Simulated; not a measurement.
**CsSn2Br5 (I4/mcm): the dielectric response by several routes**

How strongly does CsSn2Br5 (I4/mcm) screen? Routes: perturbation theory, a sum over states and the RPA step of G0W0.

Program: an electronic-structure code. Level of theory: linear response on LDA, plane waves, PAW. Results are calculated unless marked as measured.

Report form: the programs' logs are mostly left out.

## Step 1: The structure

It takes space group I4/mcm (No. 140, tetragonal). Conventional cell: a = 8.483 Å, b = 8.483 Å, c = 15.280 Å, α = 90.00°, β = 90.00°, γ = 90.00°. Cs has 10 Br at 3.69 to 3.82 Å nearest. Nearest to Sn lie 4 Br at 2.74 to 3.11 Å. Nearest to Br lie 4 Sn at 3.11 Å and 2 Cs at 3.82 Å. Nearest to Br lie 3 Sn at 2.74 to 3.50 Å and 2 Cs at 3.69 Å. Farther neighbours and most contacts between anions are not listed.

The cell and positions come from the Crystallography Open Database and are kept as given unless a step says otherwise. Spin-orbit coupling is left out unless a step names it. The default PAW set here is soft_2. Its files were made with PBE.

## Step 2: Response to a homogeneous field

ε∞ sets how strongly the crystal screens. Perturbation theory gives it with local fields and without a sum over empty bands.

This step: dielectric response by perturbation theory, LDA, plane waves, PAW.

input.yaml reads:

```yaml
crystal:
  lattice:
    - [-4.2415, 4.2415, 7.64]
    - [4.2415, -4.2415, 7.64]
    - [4.2415, 4.2415, -7.64]
  atoms:
    - { symbol: Cs, position: [0.75, 0.75, 0.0] }
    - { symbol: Cs, position: [0.25, 0.25, 0.0] }
    - { symbol: Sn, position: [0.8191, 0.3191, 0.1382] }
    - { symbol: Sn, position: [0.3191, 0.1809, 0.5] }
    - { symbol: Sn, position: [0.1809, 0.6809, 0.8618] }
    - { symbol: Sn, position: [0.6809, 0.8191, 0.5] }
    - { symbol: Br, position: [0.5, 0.5, 0.0] }
    - { symbol: Br, position: [0.0, 0.0, 0.0] }
    - { symbol: Br, position: [0.7886, 0.2886, 0.8204] }
    - { symbol: Br, position: [0.2886, 0.4682, 0.5] }
    - { symbol: Br, position: [0.4682, 0.9682, 0.1796] }
    - { symbol: Br, position: [0.9682, 0.7886, 0.5] }
    - { symbol: Br, position: [0.7114, 0.5318, 0.5] }
    - { symbol: Br, position: [0.2114, 0.7114, 0.1796] }
    - { symbol: Br, position: [0.0318, 0.2114, 0.5] }
    - { symbol: Br, position: [0.5318, 0.0318, 0.8204] }
kpoints:
  mp_grid: { grid: [4, 4, 4] }
hamiltonian:
  xc: lda
scf:
  occupations: { method: fixed }
dielectric: {}
```

Started as:

```sh
dft run input.yaml --threads 3 --pin off --max-ram 92160MiB --backend cuda --events-out ev --progress --plain --runs-dir out --devices 1 --max-vram 13GiB  # rebuilt from the run's record
```

Run time: 2.1 min. Hardware: 1 × NVIDIA H100 80GB HBM3 (shared by 6 runs) with 3 threads of AMD EPYC 7R13 (Zen 3), shared host; peak memory 5.7 GiB.

Numbers from this step:

```yaml
stated_error_of_eps_infinity: 0.035
```

One over ε∞ averages 0.21, somewhat under the quarter of exact exchange in PBE0.

High-frequency dielectric tensor:

```
5.30 0.00 0.00
0.00 5.30 0.00
0.00 0.00 3.85
```

Born effective charge (e), principal values of the symmetric part by kind of site:

| atom | atoms with these values | low | middle | high | mean |
| --- | --- | --- | --- | --- | --- |
| Cs1 | 2 | 1.23 | 1.23 | 1.79 | 1.41 |
| Sn3 | 4 | 1.97 | 3.60 | 4.08 | 3.22 |
| Br7 | 2 | -2.91 | -2.91 | -0.52 | -2.11 |
| Br9 | 8 | -1.90 | -1.32 | -1.09 | -1.43 |

In full for Br7:

```
-2.91  0.34  0.00
-0.34 -2.91  0.00
 0.00  0.00 -0.52
```

## Step 3: Independent-particle spectrum

The independent-particle spectrum shows where the oscillator strength lies, before excitons and local fields.

This step: independent-particle optics on LDA, plane waves, PAW.

Changes to input.yaml since step 2:

```diff
@@ -28,2 +28,4 @@
   occupations: { method: fixed }
-dielectric: {}
+  n_extra_bands: 376
+output:
+  optics: { e_range: [0, 25], de: 0.1, sigma: 0.2 }
```

Elapsed: 2.4 min, on 1 × NVIDIA H100 80GB HBM3 (shared by 6 runs) with 3 threads; peak memory 3 GiB.

Numbers from this step:

```
ε∞ without local fields (xx, yy, zz)                                   : 5.914, 5.914, 5.304
electrons in the f-sum (xx, yy, zz)                                    : 137.8, 137.8, 137.9
bands in the explicit sum (the static value is completed to all bands) : 448
```

The sum gives ε∞ = 5.91 and 5.30 without local fields.

Independent particles, no local fields, Gaussian width 0.2 eV. The ε₂ by photon energy; read off at these points:

| photon energy (eV) | xx=yy | zz |
| --- | --- | --- |
| 2.00 | 5.0e-4 | 0 |
| 2.50 | 1.62 | 0.00625 |
| 3.00 | 3.12 | 0.331 |
| 3.50 | 4.62 | 3.66 |
| 3.90 | 10.1 | 4.70 |
| 4.00 | 9.91 | 4.91 |
| 4.50 | 9.63 | 10.5 |
| 4.60 | 9.21 | 10.6 |
| 5.00 | 5.89 | 8.89 |
| 5.50 | 4.69 | 5.59 |
| 6.00 | 3.06 | 4.19 |
| 6.50 | 1.90 | 3.40 |
| 7.00 | 2.53 | 3.35 |
| 7.50 | 3.21 | 3.23 |
| 7.80 | 3.85 | 3.15 |
| 8.00 | 3.61 | 2.93 |
| 8.50 | 3.16 | 2.98 |
| 9.00 | 3.32 | 3.83 |
| 9.50 | 3.12 | 3.38 |
| 10.00 | 2.72 | 3.69 |
| 10.50 | 2.57 | 2.92 |
| 11.00 | 2.43 | 2.07 |
| 11.50 | 1.87 | 1.67 |
| 12.00 | 1.48 | 1.33 |
| 12.50 | 1.43 | 1.48 |
| 13.00 | 2.36 | 2.28 |
| 13.40 | 2.76 | 2.16 |
| 13.50 | 2.73 | 1.99 |
| 14.00 | 2.02 | 1.78 |
| 14.50 | 1.12 | 1.40 |
| 15.00 | 0.992 | 0.920 |
| 15.50 | 0.910 | 0.797 |
| 16.00 | 0.847 | 0.824 |
| 16.50 | 0.715 | 0.703 |
| 17.00 | 0.682 | 0.676 |
| 17.50 | 0.565 | 0.610 |
| 18.00 | 0.521 | 0.564 |
| 18.50 | 0.474 | 0.496 |
| 19.00 | 0.401 | 0.424 |
| 19.50 | 0.371 | 0.410 |
| 20.00 | 0.393 | 0.377 |
| 20.50 | 0.315 | 0.316 |
| 21.00 | 0.270 | 0.269 |
| 21.50 | 0.245 | 0.221 |
| 22.00 | 0.218 | 0.220 |
| 22.50 | 0.217 | 0.210 |
| 23.00 | 0.287 | 0.282 |
| 23.50 | 0.274 | 0.279 |
| 24.00 | 0.354 | 0.356 |
| 24.50 | 0.347 | 0.359 |
| 25.00 | 0.364 | 0.339 |

Independent particles, no local fields, Gaussian width 0.2 eV. Loss function against photon energy; read off at these points:

| photon energy (eV) | xx=yy | zz |
| --- | --- | --- |
| 2.00 | 9.1e-6 | 0 |
| 2.50 | 0.0164 | 1.4e-4 |
| 3.00 | 0.0415 | 0.00463 |
| 3.50 | 0.0384 | 0.0362 |
| 4.00 | 0.0755 | 0.0505 |
| 4.50 | 0.0983 | 0.0652 |
| 5.00 | 0.168 | 0.110 |
| 5.50 | 0.213 | 0.179 |
| 6.00 | 0.321 | 0.237 |
| 6.30 | 0.488 | 0.254 |
| 6.50 | 0.365 | 0.291 |
| 7.00 | 0.263 | 0.249 |
| 7.50 | 0.208 | 0.282 |
| 8.00 | 0.255 | 0.309 |
| 8.50 | 0.280 | 0.260 |
| 9.00 | 0.284 | 0.234 |
| 9.50 | 0.317 | 0.292 |
| 10.00 | 0.364 | 0.270 |
| 10.50 | 0.389 | 0.322 |
| 11.00 | 0.411 | 0.446 |
| 11.50 | 0.526 | 0.558 |
| 12.00 | 0.674 | 0.753 |
| 12.10 | 0.678 | 0.782 |
| 12.50 | 0.580 | 0.564 |
| 13.00 | 0.375 | 0.422 |
| 13.50 | 0.365 | 0.490 |
| 14.00 | 0.375 | 0.505 |
| 14.50 | 0.672 | 0.620 |
| 15.00 | 0.876 | 0.829 |
| 15.50 | 1.03 | 1.20 |
| 16.00 | 1.11 | 1.18 |
| 16.50 | 1.36 | 1.41 |
| 17.00 | 1.45 | 1.48 |
| 17.50 | 1.77 | 1.64 |
| 18.00 | 1.90 | 1.74 |
| 18.50 | 2.02 | 1.96 |
| 18.80 | 2.15 | 2.10 |
| 19.00 | 2.20 | 2.06 |
| 19.50 | 1.91 | 1.92 |
| 20.00 | 1.81 | 1.97 |
| 20.50 | 1.88 | 1.86 |
| 21.00 | 1.48 | 1.64 |
| 21.50 | 1.23 | 1.17 |
| 22.00 | 0.923 | 0.893 |
| 22.50 | 0.719 | 0.694 |
| 23.00 | 0.736 | 0.746 |
| 23.50 | 0.721 | 0.698 |
| 24.00 | 0.794 | 0.835 |
| 24.50 | 0.812 | 0.795 |
| 25.00 | 1.43 | 1.51 |

## Step 4: RPA screening from the G0W0 run

G0W0 replaces the xc potential by the self-energy, built once from these orbitals. Only a window of levels is corrected, while the sums run over the empty bands that the input names.

This step: G0W0 on LDA, plane waves, PAW.

Changes to input.yaml since step 3:

```diff
@@ -23,3 +23,3 @@
 kpoints:
-  mp_grid: { grid: [4, 4, 4] }
+  mp_grid: { grid: [2, 2, 2] }
 hamiltonian:
@@ -28,4 +28,7 @@
   occupations: { method: fixed }
-  n_extra_bands: 376
-output:
-  optics: { e_range: [0, 25], de: 0.1, sigma: 0.2 }
+gw:
+  n_empty_bands: 1065
+  ecut_chi: 90.0
+  qp_bands: [v4, c4]
+  qp_kpoints: band_edges
+  screening: { model: contour_deformation }
```

It took 31 s on 1 × NVIDIA H100 80GB HBM3 (shared by 6 runs) with 3 threads; peak memory 3.2 GiB.

This step gave:

| Quantity | Value |
| --- | --- |
| bands summed | 1137 |
| RPA ε∞ on this mesh (eigenvalues) | 3.628, 5.141, 5.141 |
| plane waves in the screening matrix | 1071 |
| G0W0 gap on the mesh | 3.569 eV |
| k of the valence top | 0, 0, -0.5 |
| k of the conduction bottom | -0.5, -0.5, -0.5 |
| starting gap on the mesh | 2.291 eV |
| least direct G0W0 gap on the computed points | 3.753 eV |

The gap on the mesh goes from 2.29 eV to 3.57 eV, a correction of +1.28 eV, though a band edge has moved to another state.

Mean over the mesh in bins of 0.25 1/Å. Table of static inverse dielectric function, diagonal by length of q+G:

| length of q+G (Å⁻¹) | static inverse dielectric function, diagonal |
| --- | --- |
| 0.45 | 0.279 |
| 0.79 | 0.365 |
| 1.05 | 0.444 |
| 1.27 | 0.507 |
| 1.51 | 0.572 |
| 1.75 | 0.632 |
| 2.02 | 0.696 |
| 2.28 | 0.748 |
| 2.50 | 0.785 |
| 2.73 | 0.817 |
| 3.00 | 0.848 |
| 3.27 | 0.873 |
| 3.50 | 0.894 |
| 3.74 | 0.913 |
| 3.99 | 0.930 |
| 4.24 | 0.945 |
| 4.50 | 0.957 |
| 4.74 | 0.967 |

## Step 5: The values together

Times are wall times on 1 × NVIDIA H100 80GB HBM3 (shared by 6 runs) with 3 threads of AMD EPYC 7R13 (Zen 3), shared host, good to a factor of about two.

| method | mesh | ε∞, low | middle | high | mean | time |
| --- | --- | --- | --- | --- | --- | --- |
| perturbation theory (local fields and xc kernel) | 4×4×4 (response on 216 points) | 3.85 | 5.30 | 5.30 | 4.81 | 2.1 min |
| sum over states (no local fields) | 4×4×4 | 5.30 | 5.91 | 5.91 | 5.71 | 2.4 min |
| RPA with local fields, on the GW mesh | 2×2×2 | 3.63 | 5.14 | 5.14 | 4.64 | 31 s |

## Step 6: Results

```
perturbation theory (local fields and xc kernel) : 3.85, 5.30, 5.30
sum over states (no local fields)                : 5.30, 5.91, 5.91
RPA with local fields, on the GW mesh            : 3.63, 5.14, 5.14
```

Mean Born effective charge: Cs1 1.41, Sn3 3.22, Br7 -2.11, Br9 -1.43 e. The most distinct maxima of the ε₂ (xx=yy) lie at 3.9, 7.8 and 13.4 eV, the highest at 3.9 eV. Distinct peaks of the loss function (xx=yy) stand at 6.3, 12.1 and 19.0 eV; the one at 19 eV is strongest. The sum without local fields gives 5.71 in the mean against 4.81 by perturbation theory; local fields lower ε∞ and the xc kernel gives part of it back, though the sum also carries the error of its own mesh. The RPA values on the 2×2×2 mesh average 0.96 times those of perturbation theory (means 4.64 and 4.81, which can hide unlike anisotropies). Without the xc kernel RPA should lie a little lower, as the mean does. LDA usually puts the gap too low, which tends to raise ε∞. Ions are clamped, so the lattice part of the static constant is not in these numbers.

[Paths, hosts, dates, memory and timing lines, banners, echoed tables and standing remarks are left out of the program output.]

[Logs are printed without paths, hosts, clocks, repeated set-up lines and the standing remarks that a program may print on its own settings, such as how far it seeks lower states.]

[Runs of the session that timed out or met a known fault of the program may be left out.]

[Cells called generated may have been cut or substituted from an entry of the Crystallography Open Database or the Materials Project.]

[Hosts, paths, dates, database ids (printed as entryN), source tags and the programs' standing remarks are cut or masked in the printed files.]
